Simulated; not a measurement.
# A failed many-body run on SnS2 (P-3m1)

What is wrong with this input for SnS2 (P-3m1)?

Main program and level: unnamed code; G0W0 on PBE, plane waves, PAW.

## 1. The starting structure

The structure is trigonal, space group P-3m1 (No. 164). Conventional cell: a = 3.646 Å, b = 3.646 Å, c = 5.893 Å, α = 90.00°, β = 90.00°, γ = 120.00°. Nearest to Sn lie 6 S at 2.58 Å. S has 3 Sn at 2.58 Å nearest. Farther neighbours and most contacts between anions are not listed.

Geometry: measured lattice cell, ions relaxed with PBE; the structure entry is the Materials Project's. The runs that relaxed it are not among those shown. The default PAW set here is soft_2. Its files were made with PBE.

## 2. First try

Input file input.yaml:

```yaml
crystal:
  lattice:
    - [3.6456, 0.0, 0.0]
    - [-1.8228, 3.157182, 0.0]
    - [0.0, 0.0, 5.8934]
  atoms:
    - { symbol: Sn, position: [0.0, 0.0, 0.0] }
    - { symbol: S, position: [0.3333333333, 0.6666666667, 0.252241485] }
    - { symbol: S, position: [0.6666666667, 0.3333333333, 0.747758515] }
kpoints:
  mp_grid: { grid: [1, 1, 1] }
hamiltonian:
  xc: pbe
scf:
  occupations: { method: fixed }
gw:
  n_empty_bands: 110
  ecut_chi: 80
  qp_bands: [v2, c2]
  qp_kpoints: band_edges
  screening: { model: contour_deformation }
```

Run with:

```console
$ dft run input.yaml --threads 3 --pin off --max-ram 92160MiB --backend cuda --events-out ev --progress --plain --runs-dir out --devices 1 --max-vram 13GiB
```

Numbers of over 12 decimals in the logs are rounded to 6 here.

Output:

```text
GPUs: using 1 of 1 available (devices: 1).
Engine: dft, x86_64-unknown-linux-gnu
Pseudopotentials: kind: paw
Pseudopotential: Sn, paw, valence charge 14, recommended cutoff 420 eV (normal), Sn.paw
Pseudopotential: S, paw, valence charge 6, recommended cutoff 420 eV (normal), S.paw
Functional definition: PBE
  parameter kappa = 0.804
  parameter beta = 0.066725
  exchange = pbe_x(kappa = kappa, mu = beta*pi^2/3)
  correlation = pbe_c(beta = beta)
device memory: the entry about to start is reckoned to put 0.4 GiB on a device that reports 31.6 GiB free (of which the cap on the GPU budget leaves the run 13.0 GiB)
GPU FFT provider: cuFFT
GPU libraries: cuBLAS 13.8.2, cuFFT 12.4.0, cuSOLVER 12.3.4
Crystal: 3 atoms, lattice volume = 67.832 Å³
Basis set: ecut = 420 eV, 1315 PW (Γ)
Bands: 17, of which v1, the nominal top of the filled ones, is band 13 counted from 1 (12 counted from 0)
Symmetry: 12 space group operations
Space group: P-3m1 (ITA 164), of the structure as read, at distance tolerance 4.1e-5 Å
k-points: 1
Non-local potential: Sn, projectors of the file, l = 0: 2, l = 1: 2, l = 2: 2, l = 3: 2
Non-local potential: S, projectors of the file, l = 0: 2, l = 1: 2, l = 2: 2
PAW form: soft (Blöchl's): semilocal exchange-correlation on the pseudo side does not see the compensation charge
PAW one-centre angular grid: Sn, 590 points (default); XC on 64 Gauss nodes
PAW one-centre angular grid: S, 110 points (default); XC on 64 Gauss nodes
Initial density: superposition of atomic densities (neutral atoms: chi_scale 0, normalization atom), corrected by the library's trained network
Initial wavefunctions: pseudopotential atomic-orbital guess
GPU buffer pool allocated for 25000 grid points (all kernels)
GPU transforms: local potential and band sums: pruned to the plane-wave sphere, on 25×25×40
Functional: x = pbe(κ = 0.804, μ = 0.219515), c = pbe(β = 0.066725)
SCF iter   1: F=—  HF=-7816.421365 eV  |F-HF|=—  |Δ(HF+E_count)|=         —  Δρ=5.79e-2  dr2=3.53e0  ethr=1.77e-3  ⟨swp⟩=5.0  Hψ=79  notcnv=0  defer=2
preconditioner: auto → Resta (q_TF=auto, 2.325 Å⁻¹)  ε∞=3.4  [insulator: Δε(μ)=1.928 eV  Ē_g=14.705 eV  n_scr=22 (ndim 8)  ℏωp=23.0 eV  f_vac=0.022  ε∞_Penn≈3.4]
SCF iter   2: F=—  HF=-7815.588322 eV  |F-HF|=—  |Δ(HF+E_count)|=   8.33e-1  Δρ=2.38e-2  dr2=3.50e-1  ethr=1.77e-3  ⟨swp⟩=3.0  Hψ=36  notcnv=0  defer=2
SCF iter   3: F=—  HF=-7815.585130 eV  |F-HF|=—  |Δ(HF+E_count)|=   3.19e-3  Δρ=9.98e-3  dr2=5.71e-2  ethr=1.34e-3  ⟨swp⟩=3.0  Hψ=26  notcnv=0  defer=2
SCF iter   4: F=—  HF=-7815.608492 eV  |F-HF|=—  |Δ(HF+E_count)|=   2.34e-2  Δρ=1.65e-3  dr2=2.07e-3  ethr=2.19e-4  ⟨swp⟩=2.0  Hψ=27  notcnv=0  defer=2
SCF iter   5: F=—  HF=-7815.610321 eV  |F-HF|=—  |Δ(HF+E_count)|=   1.83e-3  Δρ=4.06e-4  dr2=1.13e-4  ethr=7.95e-6  ⟨swp⟩=2.0  Hψ=27  notcnv=0  defer=2
SCF iter   6: F=—  HF=-7815.610470 eV  |F-HF|=—  |Δ(HF+E_count)|=   1.49e-4  Δρ=1.06e-4  dr2=5.90e-6  ethr=4.35e-7  ⟨swp⟩=2.0  Hψ=32  notcnv=0  defer=2
SCF iter   7: F=—  HF=-7815.610478 eV  |F-HF|=—  |Δ(HF+E_count)|=   8.30e-6  Δρ=2.12e-5  dr2=3.21e-7  ethr=2.27e-8  ⟨swp⟩=2.0  Hψ=25  notcnv=0
SCF iter   8: F=-7815.610479 eV  HF=-7815.610479 eV  |F-HF|=2.60e-8  |Δ(HF+E_count)|=   7.30e-7  Δρ=3.68e-6  dr2=8.86e-9  ethr=3.85e-10  ⟨swp⟩=5.0  Hψ=71  notcnv=0
SCF 1 converged in 8 iterations: F = -7815.610479 eV  dr2 = 8.86e-9
[...]
device memory: the entry about to start is reckoned to put 0.5 GiB on a device that reports 30.7 GiB free (of which the cap on the GPU budget leaves the run 13.0 GiB)
NSCF: frozen V_eff on 1 k-points
[...]
device memory: the entry about to start is reckoned to put 0.9 GiB on a device that reports 30.7 GiB free (of which the cap on the GPU budget leaves the run 13.0 GiB)
NSCF: frozen V_eff on 1 k-points
G₀W₀ screening: q 1/1
G₀W₀ self-energy: k 1/1
device memory: the entry about to start is reckoned to put 0.3 GiB on a device that reports 30.5 GiB free (of which the cap on the GPU budget leaves the run 13.0 GiB)
NSCF: frozen V_eff on 1 k-points
device memory: the entry about to start is reckoned to put 0.3 GiB on a device that reports 30.5 GiB free (of which the cap on the GPU budget leaves the run 13.0 GiB)
NSCF: frozen V_eff on 1 k-points
device memory: the entry about to start is reckoned to put 0.3 GiB on a device that reports 30.5 GiB free (of which the cap on the GPU budget leaves the run 13.0 GiB)
NSCF: frozen V_eff on 1 k-points
device memory: the entry about to start is reckoned to put 0.3 GiB on a device that reports 30.5 GiB free (of which the cap on the GPU budget leaves the run 13.0 GiB)
NSCF: frozen V_eff on 1 k-points
device memory: the entry about to start is reckoned to put 0.3 GiB on a device that reports 30.5 GiB free (of which the cap on the GPU budget leaves the run 13.0 GiB)
NSCF: frozen V_eff on 1 k-points
device memory: the entry about to start is reckoned to put 0.3 GiB on a device that reports 30.5 GiB free (of which the cap on the GPU budget leaves the run 13.0 GiB)
NSCF: frozen V_eff on 1 k-points
device memory: the entry about to start is reckoned to put 0.3 GiB on a device that reports 30.5 GiB free (of which the cap on the GPU budget leaves the run 13.0 GiB)
NSCF: frozen V_eff on 1 k-points
SCF converged after 8 iterations
Free energy (F): -7815.610479 eV
Harris-Foulkes:  -7815.610479 eV  (|F-HF|=2.60e-8)
Internal energy: -7815.610479 eV  (E = F + TS)
E sigma→0 (E₀):  -7815.610479 eV
Fermi energy:    7.379725 eV
--- Per-component energies (eV) ---
  E_band       = -100.237569
  E_kinetic    = 430.382887
  E_local      = -1588.594625  (includes V_loc(G=0)·N_el)
  E_nonlocal   = 25.569362
  E_hartree    = 843.087649
  E_xc         = -579.088976
  E_vxc        = -274.502170  (∫ρ·V_xc dr)
  E_paw        = -5346.355446  (= ΣΔE_a)
  E_vpaw       = -379.269734  (= ΣTr[D̂ρ^β])
  E_aug_tail   = 0.000003  (compensation charges beyond the density's cutoff)
  E_ewald      = -1600.611332
  E_smearing   = -0.000000  (= −TS)
  E_closure    = -0.000000  (closes the sum)
  Σ components = -7815.610479   (vs F -7815.610479, Δ=0.00e0)
--- Band table (eV) ---
  k-point 0: bands = [... 9 lower, 6.7383, 7.1408, 7.1408, 7.3797, 8.8882, 10.5562, 12.1725, 12.1725]
--- G₀W₀: contour deformation, 6 samples at zero and on the imaginary axis and 1 off it, 1 q-point, 110 empty bands' worth ---
  eigenvalues of the whole cell's RPA ε∞ on this k-mesh (on a slab, of 1 + 4πα/V) = 44.8155, 69.9155, 69.9155; static W/v taken at q = 0 is 0.014015
  bands read: the sum over 123 bands ends inside a degenerate multiplet in 1 slot, whose members it reads at an even weight; the widest, k=0: bands 123 to 124 (counted from 1) at 1/2 each
  gw.qp_kpoints: band_edges: 1 of 1 stored k-point solved, in 1 pass; an edge of the gap read off the rows below is read off those points alone
  `?` marks the rows in doubt; gw_qp.tsv's column doubts and the gw_qp event give each row's grounds
    ik  band        ε_KS         Σx   Σc(E_QP)       V_xc       Z   E_QP_lin       E_QP  E_QP is
     0    12      7.1408   -20.6489     4.6336   -15.8753  0.7426     7.0006     7.0009  root
     0    13      7.3797   -19.2023     3.6120   -15.5787  0.7704     7.3681     7.3681  root
     0    14      8.8882    -9.4118    -5.8362   -15.3516  0.7705     8.9919     8.9918  root
     0    15     10.5562    -5.6898    -6.4104   -11.7315  0.9631    10.1389    10.1876  root ?
```

It took 5.7 s on 1 × NVIDIA H100 80GB HBM3 (shared by 6 runs) with 3 threads of AMD EPYC 7R13 (Zen 3), shared host; peak memory 1 GiB.

**Diagnosis.**

The run ended normally, though the input holds a fault or crude settings.

The fault: G0W0 on a mesh far too coarse. So few points can't sample the density or the screening, and the band edges may lie elsewhere in the zone.

It printed a gap of 1.62 eV, which is an artefact of the settings.

## 3. A better input

G0W0 replaces the xc potential by the self-energy, built once from these orbitals. Only a window of levels is corrected, while the sums run over the empty bands that the input names.

Edit input.yaml of step 2 so:

```diff
@@ -10,3 +10,3 @@
 kpoints:
-  mp_grid: { grid: [1, 1, 1] }
+  mp_grid: { grid: [6, 6, 4] }
 hamiltonian:
@@ -16,4 +16,4 @@
 gw:
-  n_empty_bands: 110
-  ecut_chi: 80
+  n_empty_bands: 202
+  ecut_chi: 120
   qp_bands: [v2, c2]
```

Output:

```text
GPUs: using 1 of 1 available (devices: 1).
[...]
GPU FFT provider: cuFFT
GPU libraries: cuBLAS 13.8.2, cuFFT 12.4.0, cuSOLVER 12.3.4
Crystal: 3 atoms, lattice volume = 67.832 Å³
Basis set: ecut = 420 eV, 1315 PW (Γ)
Bands: 17, of which v1, the nominal top of the filled ones, is band 13 counted from 1 (12 counted from 0)
[... 1 set-up line as in the run before ...]
[...]
k-points: 24 of 144
[...]
GPU buffer pool allocated for 25000 grid points (all kernels)
[...]
SCF iter   1: F=—  HF=-7829.408955 eV  |F-HF|=—  |Δ(HF+E_count)|=         —  Δρ=1.10e-3  dr2=6.12e-4  ethr=1.77e-3  ⟨swp⟩=5.0  Hψ=1925  notcnv=0  defer=43
[...]
SCF iter   7: F=-7829.408598 eV  HF=-7829.408598 eV  |F-HF|=1.43e-8  |Δ(HF+E_count)|=   9.89e-8  Δρ=5.03e-6  dr2=1.80e-8  ethr=3.85e-10  ⟨swp⟩=6.7  Hψ=1771  notcnv=0
SCF 1 converged in 7 iterations: F = -7829.408598 eV  dr2 = 1.80e-8
[...]
0    12      6.2068   -18.2906     1.9483   -15.8787  0.7332     5.7384     5.7432  root
     0    13      6.5255   -18.4368     2.1353   -15.7734  0.7348     5.9918     5.9973  root
     0    14      8.4561   -11.7453    -3.5156   -15.5567  0.7801     8.7527     8.7518  root
     0    15     10.2356    -7.8060    -4.1450   -12.1892  0.7899    10.4745    10.4737  root
     1    12      6.2874   -18.3270     1.9039   -15.9604  0.7352     5.8202     5.8247  root
     1    13      6.2874   -18.3270     1.9039   -15.9604  0.7352     5.8202     5.8247  root
     1    14      9.1697   -12.2239    -3.5948   -16.1490  0.7686     9.5015     9.5000  root
     1    15     10.2753    -7.9555    -4.1634   -12.3630  0.7889    10.5203    10.5194  root
[...]
23    12      6.1881   -18.2315     2.1369   -15.5682  0.7312     5.6555     5.6618  root
    23    13      6.1881   -18.2315     2.1369   -15.5682  0.7312     5.6555     5.6618  root
    23    14      9.5320   -11.8486    -4.0087   -16.2970  0.7406     9.9774     9.9717  root
    23    15     11.8056    -7.6780    -4.3996   -12.3767  0.7817    12.1064    12.1047  root
[key lines of the parts left out:]
SCF converged after 7 iterations
Free energy (F): -7829.408598 eV
Fermi energy:    6.525450 eV
```

Run time: 42 s. Hardware: 1 × NVIDIA H100 80GB HBM3 (shared by 6 runs) with 3 threads; peak memory 1.4 GiB; 72 s of CPU time.

Numbers from this step:

- bands summed: 215
- RPA ε∞ on this mesh (eigenvalues): 6.073, 8.598, 8.598
- plane waves in the screening matrix: 197
- q-points in the mesh: 144
- G0W0 gap on the mesh: 2.252 eV
- k of the valence top: 0, 0, 0
- k of the conduction bottom: 0, -0.5, 0.25
- starting gap on the mesh: 1.453 eV
- Z at the valence top: 0.7348
- Z at the conduction bottom: 0.7726
- least direct G0W0 gap on the computed points: 2.663 eV

The gap on the mesh goes from 1.45 eV to 2.25 eV, a correction of +0.80 eV. Between the two edge states, bare exchange in place of the xc potential would open the gap by 6.28 eV, and correlation takes back 5.48 eV.

## 4. Results

| Quantity | Value |
| --- | --- |
| first try | converged after 5.7 s |
| better run | G0W0 gap on the mesh 2.25 eV (6×6×4 mesh, 202 empty bands, screening to 120 eV) |

The second run differs in: mesh, empty bands and screening cutoff (eV). Bands and cutoff are finite, so the gap is not at the basis limit. The miss can reach some tenths of an eV and take either sign; the mesh is an error of its own. The many-body steps are scalar-relativistic: spin-orbit coupling is not in them.

[Paths, hosts, dates, memory and timing lines, banners, echoed tables and standing remarks are left out of the program output.]

[Logs are printed without paths, hosts, clocks, repeated set-up lines and the standing remarks that a program may print on its own settings, such as how far it seeks lower states.]

[Runs of the session that timed out or met a known fault of the program may be left out.]

[Cells called generated may have been cut or substituted from an entry of the Crystallography Open Database or the Materials Project.]

[Hosts, paths, dates, database ids (printed as entryN), source tags and the programs' standing remarks are cut or masked in the printed files.]
